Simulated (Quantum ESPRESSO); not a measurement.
# BP (F-43m): doping and the zone-centre mode

Aim: the shift of the optical phonon of BP (F-43m) with carrier density.

Main program and level: Quantum ESPRESSO 7.5; DFT LDA, scalar-relativistic, plane waves, PseudoDojo norm-conserving pseudopotentials.

### 1. The relaxed structure

Symmetry: F-43m, No. 216, cubic system. The conventional cell has a = 4.487 Å, b = 4.487 Å, c = 4.487 Å, α = 90.00°, β = 90.00°, γ = 90.00°. B has 4 P at 1.94 Å nearest. Nearest to P lie 4 B at 1.94 Å. Farther neighbours are not listed.

Structure file:

```xyz
2
Lattice="-2.2436 0.0000 2.2436 0.0000 2.2436 2.2436 -2.2436 2.2436 0.0000" Properties=species:S:1:pos:R:3 pbc="T T T"
B     0.0000    0.0000    0.0000
P    -1.1218    1.1218    1.1218
```

This is the cell after its relaxation at this level of theory, not the database cell from which that began.

### 2. Charged cells

Carriers are added with tot_charge, against a uniform background, at the lattice of the undoped crystal. Gaussian smearing of 0.008 Ry and the mesh 20×20×20 serve all runs. The response is static (adiabatic), with no LO-TO term.

Log:

```text
[banners, grids, parts of the stress and lines that vanish by symmetry left out]
Program PHONON v.7.5
     Reading xml data from directory:

[...]
Exchange-correlation= PW
                           (   1   4   0   0   0   0   0)
[...]
kinetic-energy cut-off    =      84.0000  Ry
     charge density cut-off    =     336.0000  Ry
     convergence threshold     =      1.0E-18
[...]
Exchange-correlation= PW
                           (   1   4   0   0   0   0   0)
[...]
q = (   0.0000000   0.0000000   0.0000000 )
     25 Sym.Ops. (with q -> -q+G )
     G cutoff =  611.9419  (  15905 G-vectors)     FFT grid: ( 36, 36, 36)
     number of k points=   256  Gaussian smearing, width (Ry)=  0.0080
[...]
Mode symmetry, T_d (-43m)  point group:
[...]
Representation #   1 modes #   1   2   3
[...]
End of self-consistent calculation
     Convergence has been achieved
     Representation #   2 modes #   4   5   6
[...]
End of self-consistent calculation
     Convergence has been achieved
[...]
q = (    0.000000000   0.000000000   0.000000000 )
[...]
freq (    1) =      -0.014157 [THz] =      -0.472214 [cm-1]
     freq (    2) =      -0.014157 [THz] =      -0.472214 [cm-1]
     freq (    3) =      -0.014157 [THz] =      -0.472214 [cm-1]
     freq (    4) =      21.429199 [THz] =     714.801145 [cm-1]
     freq (    5) =      21.429199 [THz] =     714.801145 [cm-1]
     freq (    6) =      21.429199 [THz] =     714.801145 [cm-1]
[...]
Mode symmetry, T_d (-43m)  point group:
     freq (   1-   3) =         -0.5  [cm-1]   --> T_2  G_15 P_4   I+R
     freq (   4-   6) =        714.8  [cm-1]   --> T_2  G_15 P_4   I+R

   JOB DONE.
```

| electrons added a cell | density (10²¹ cm⁻³; holes negative) | ω (cm⁻¹) | shift (cm⁻¹) |
| --- | --- | --- | --- |
| -0.06 | -2.66 | 714.8 | -106.4 |
| -0.04 | -1.77 | 730.3 | -90.9 |
| -0.02 | -0.89 | 740.3 | -80.9 |
| -0.01 | -0.44 | 770.0 | -51.2 |
| 0 | 0.00 | 821.2 | +0.0 |
| 0.01 | 0.44 | 817.9 | -3.2 |
| 0.02 | 0.89 | 814.9 | -6.3 |
| 0.04 | 1.77 | 808.9 | -12.3 |
| 0.06 | 2.66 | 803.8 | -17.4 |

### 3. Slopes

One electron in a cell of 22.59 Å³ is 44.3 × 10²¹ cm⁻³. Straight lines through the points give -6.6 cm⁻¹ for each 10²¹ electrons a cm³ and -34.9 cm⁻¹ for each 10²¹ holes a cm³.

### 4. Summary of results

| Item | Value |
| --- | --- |
| shift for 10²¹ electrons a cm³ | -6.6 cm⁻¹ |
| shift for 10²¹ holes a cm³ | -35 cm⁻¹ |

**Reading.** At the highest densities run, electrons move the mode of BP (F-43m) by -17.4 cm⁻¹ and holes by -106.4 cm⁻¹. The points scatter by up to 13.0 cm⁻¹ about smooth curves, so the mesh is too coarse for these densities and the slopes are no property of the crystal. Small Fermi pockets are hard to sample, so the values hang on mesh and smearing, most of all at low density. The static response lets carriers repopulate as the atoms move, which real carriers can't follow at optical frequencies; measured shifts can be smaller, and dopant atoms and the change of lattice constant are left out.

Wall times in the study that this comes from, which may hold more runs than are used here (LDA, BP, 2 atoms, k-mesh 20×20×20, cutoff 84 Ry), all on 8 MPI ranks of Arm Neoverse V1, shared host:

| program | run | runs | wall time |
| --- | --- | --- | --- |
| Quantum ESPRESSO's pw.x | SCF | 9 | 12 s each |
| Quantum ESPRESSO's ph.x | phonons by linear response | 9 | 90 to 96 s each |

Each time is that of one step. Some steps read the files of earlier runs, which need not all be listed here.

[Host names and launcher messages were left out of these logs when they were recorded.]

[Logs are printed without paths, hosts, clocks, repeated set-up lines and the standing remarks that a program may print on its own settings, such as how far it seeks lower states.]

[Hosts, paths, dates, database ids (printed as entryN), source tags and the programs' standing remarks are cut or masked in the printed files.]
